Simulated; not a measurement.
## A convergence test on BaZrS3 (Pnma): k mesh of the density

Wanted: the cheapest k mesh of the density that holds the PBE gap of BaZrS3 (Pnma).

Program: an electronic-structure code. Level of theory: DFT, PBE, plane waves, PAW. Results are calculated unless marked as measured.

Report form: the programs' logs are mostly left out.

**1. The starting structure**

Symmetry: Pnma, No. 62, orthorhombic system. The conventional cell has a = 7.046 Å, b = 9.975 Å, c = 7.062 Å, α = 90.00°, β = 90.00°, γ = 90.00°. Ba has 10 S at 3.14 to 3.96 Å nearest. Zr has 6 S at 2.54 to 2.55 Å nearest. Nearest to S lie 2 Zr at 2.54 Å and 4 Ba at 3.14 to 3.96 Å. Nearest to S lie 2 Zr at 2.54 to 2.55 Å and 3 Ba at 3.15 to 3.44 Å. Farther neighbours and most contacts between anions are not listed.

Geometry: measured lattice cell, ions relaxed with PBE; the structure entry is the Materials Project's. The runs that relaxed it are not among those shown. Spin-orbit coupling is left out unless a step names it. The default PAW set here is soft_2. Its files were made with PBE.

**2. k mesh of the density: 2×1×2**

input.yaml reads:

```yaml
crystal:
  lattice:
    - [7.0463, 0.0, 0.0]
    - [0.0, 9.9753, 0.0]
    - [0.0, 0.0, 7.0625]
  atoms:
    - { symbol: Ba, position: [0.0463411111, 0.25, 0.0081900975] }
    - { symbol: Ba, position: [0.4536588889, 0.75, 0.5081900975] }
    - { symbol: Ba, position: [0.5463411111, 0.25, 0.4918099025] }
    - { symbol: Ba, position: [0.9536588889, 0.75, 0.9918099025] }
    - { symbol: Zr, position: [0.0, 0.0, 0.5] }
    - { symbol: Zr, position: [0.5, 0.0, 0.0] }
    - { symbol: Zr, position: [0.5, 0.5, 0.0] }
    - { symbol: Zr, position: [0.0, 0.5, 0.5] }
    - { symbol: S, position: [0.9943131868, 0.25, 0.5668202799] }
    - { symbol: S, position: [0.5056868132, 0.75, 0.0668202799] }
    - { symbol: S, position: [0.4943131868, 0.25, 0.9331797201] }
    - { symbol: S, position: [0.0056868132, 0.75, 0.4331797201] }
    - { symbol: S, position: [0.2103260493, 0.9653440677, 0.7886856955] }
    - { symbol: S, position: [0.2896739507, 0.0346559323, 0.2886856955] }
    - { symbol: S, position: [0.7103260493, 0.5346559323, 0.7113143045] }
    - { symbol: S, position: [0.7896739507, 0.4653440677, 0.2113143045] }
    - { symbol: S, position: [0.7896739507, 0.0346559323, 0.2113143045] }
    - { symbol: S, position: [0.7103260493, 0.9653440677, 0.7113143045] }
    - { symbol: S, position: [0.2896739507, 0.4653440677, 0.2886856955] }
    - { symbol: S, position: [0.2103260493, 0.5346559323, 0.7886856955] }
kpoints:
  mp_grid: { grid: [2, 1, 2] }
  band_path:
    path:
      - [0.0, 0.0, 0.0]
      - [0.5, 0.0, 0.0]
      - [0.5, 0.5, 0.0]
      - [0.0, 0.5, 0.0]
      - [0.0, 0.0, 0.5]
      - [0.5, 0.0, 0.5]
      - [0.5, 0.5, 0.5]
      - [0.0, 0.5, 0.5]
    npoints: 1
hamiltonian:
  xc: pbe
scf:
  occupations: { method: fixed }
  n_extra_bands: 10
output:
  eigenvalues: true
```

Run with:

```bash
> dft run input.yaml --threads 3 --pin off --max-ram 92160MiB --backend cuda --events-out ev --progress --plain --runs-dir out --devices 1 --max-vram 13GiB
```

Wall time 7 s (1 × NVIDIA H100 80GB HBM3 (shared by 6 runs) with 3 threads of AMD EPYC 7R13 (Zen 3), shared host); peak memory 1 GiB.

This step gave:

* gap: 0.9451 eV
* valence top at: Γ
* conduction bottom at: Γ
* least direct gap: 0.9451 eV

The gap is direct, at Γ.

**3. k mesh of the density: 2×2×2**

Edit input.yaml of step 2 so:

```diff
@@ -27,3 +27,3 @@
 kpoints:
-  mp_grid: { grid: [2, 1, 2] }
+  mp_grid: { grid: [2, 2, 2] }
   band_path:
```

Run time: 9 s. Hardware: 1 × NVIDIA H100 80GB HBM3 (shared by 6 runs) with 3 threads; peak memory 1 GiB; 7.2 s of CPU time.

Numbers from this step:

* gap: 0.9695 eV
* valence top at: Γ
* conduction bottom at: Γ
* least direct gap: 0.9695 eV

The gap is 0.969 eV, +0.024 eV from the run before at this level.

**4. k mesh of the density: 4×2×4 (the default)**

Edit input.yaml of step 3 so:

```diff
@@ -27,14 +27,10 @@
 kpoints:
-  mp_grid: { grid: [2, 2, 2] }
+  mp_grid: { grid: [4, 2, 4] }
   band_path:
     path:
-      - [0.0, 0.0, 0.0]
-      - [0.5, 0.0, 0.0]
-      - [0.5, 0.5, 0.0]
-      - [0.0, 0.5, 0.0]
-      - [0.0, 0.0, 0.5]
-      - [0.5, 0.0, 0.5]
-      - [0.5, 0.5, 0.5]
-      - [0.0, 0.5, 0.5]
-    npoints: 1
+      - [[0.0, 0.0, 0.0], [0.5, 0.0, 0.0], [0.5, 0.5, 0.0], [0.0, 0.5, 0.0], [0.0, 0.0, 0.0], [0.0, 0.0, 0.5], [0.5, 0.0, 0.5], [0.5, 0.5, 0.5], [0.0, 0.5, 0.5], [0.0, 0.0, 0.5]]
+      - [[0.5, 0.0, 0.0], [0.5, 0.0, 0.5]]
+      - [[0.0, 0.5, 0.0], [0.0, 0.5, 0.5]]
+      - [[0.5, 0.5, 0.0], [0.5, 0.5, 0.5]]
+    npoints: 10
 hamiltonian:
@@ -42,3 +38,3 @@
 scf:
-  occupations: { method: fixed }
+  occupations: { method: fermi_dirac, width: 0.02 }
   n_extra_bands: 10
@@ -46 +42,5 @@
   eigenvalues: true
+  write_density: true
+  write_potential: true
+  elf: true
+  volumetric_format: npy
```

Wall time 15 s (1 × NVIDIA H100 80GB HBM3 (shared by 6 runs) with 3 threads); peak memory 1.3 GiB; 21 s of CPU time.

Numbers from this step:

| Quantity | Value |
| --- | --- |
| gap | 1.003 eV |
| valence top at | Γ |
| conduction bottom at | Γ |
| least direct gap | 1.003 eV |

The gap is 1.003 eV, +0.034 eV from the run before at this level.

**5. k mesh of the density: 6×4×6**

Edit input.yaml of step 4 so:

```diff
@@ -27,10 +27,14 @@
 kpoints:
-  mp_grid: { grid: [4, 2, 4] }
+  mp_grid: { grid: [6, 4, 6] }
   band_path:
     path:
-      - [[0.0, 0.0, 0.0], [0.5, 0.0, 0.0], [0.5, 0.5, 0.0], [0.0, 0.5, 0.0], [0.0, 0.0, 0.0], [0.0, 0.0, 0.5], [0.5, 0.0, 0.5], [0.5, 0.5, 0.5], [0.0, 0.5, 0.5], [0.0, 0.0, 0.5]]
-      - [[0.5, 0.0, 0.0], [0.5, 0.0, 0.5]]
-      - [[0.0, 0.5, 0.0], [0.0, 0.5, 0.5]]
-      - [[0.5, 0.5, 0.0], [0.5, 0.5, 0.5]]
-    npoints: 10
+      - [0.0, 0.0, 0.0]
+      - [0.5, 0.0, 0.0]
+      - [0.5, 0.5, 0.0]
+      - [0.0, 0.5, 0.0]
+      - [0.0, 0.0, 0.5]
+      - [0.5, 0.0, 0.5]
+      - [0.5, 0.5, 0.5]
+      - [0.0, 0.5, 0.5]
+    npoints: 1
 hamiltonian:
@@ -38,3 +42,3 @@
 scf:
-  occupations: { method: fermi_dirac, width: 0.02 }
+  occupations: { method: fixed }
   n_extra_bands: 10
```

Wall time 14 s (1 × NVIDIA H100 80GB HBM3 (shared by 6 runs) with 3 threads); peak memory 1.7 GiB.

This step gave:

```
gap                  : 1.008 eV
valence top at       : Γ
conduction bottom at : Γ
least direct gap     : 1.008 eV
```

The gap is 1.008 eV, +0.005 eV from the run before at this level.

**6. The series**

Differences are against the last row; a negative gap means that bands overlap, and a run with a band path holds that path's time. Times are wall times on 1 × NVIDIA H100 80GB HBM3 (shared by 6 runs) with 3 threads of AMD EPYC 7R13 (Zen 3), shared host, good to a factor of about two.

| k mesh of the density | gap (eV) | direct gap (eV) | gap error (eV) | energy error (meV/atom) | irreducible k | time |
| --- | --- | --- | --- | --- | --- | --- |
| 2×1×2 | 0.945 | 0.945 | −0.063 | +45.9 | 4 | 7 s |
| 2×2×2 | 0.969 | 0.969 | −0.039 | +14.9 | 8 | 9 s |
| 4×2×4 | 1.003 | 1.003 | −0.005 | +1.7 | 18 | 15 s |
| 6×4×6 | 1.008 | 1.008 | +0.000 | +0.0 | 48 | 14 s |

**7. Outcome**

| Quantity | Value |
| --- | --- |
| 2×1×2 | 0.945 eV |
| 2×2×2 | 0.969 eV |
| 4×2×4 | 1.003 eV |
| 6×4×6 | 1.008 eV |

What this shows: The gap holds to 0.02 eV from 4×2×4 on. At 2×1×2 the gap is off by −0.063 eV and the energy by +46 meV/atom. The gap is read over the mesh and added points near the edges, so meshes differ mainly through the density and, for a hybrid, the exchange operator.

[Paths, hosts, dates, memory and timing lines, banners, echoed tables and standing remarks are left out of the program output.]

[Logs are printed without paths, hosts, clocks, repeated set-up lines and the standing remarks that a program may print on its own settings, such as how far it seeks lower states.]

[Runs of the session that timed out or met a known fault of the program may be left out.]

[Cells called generated may have been cut or substituted from an entry of the Crystallography Open Database or the Materials Project.]

[Hosts, paths, dates, database ids (printed as entryN), source tags and the programs' standing remarks are cut or masked in the printed files.]
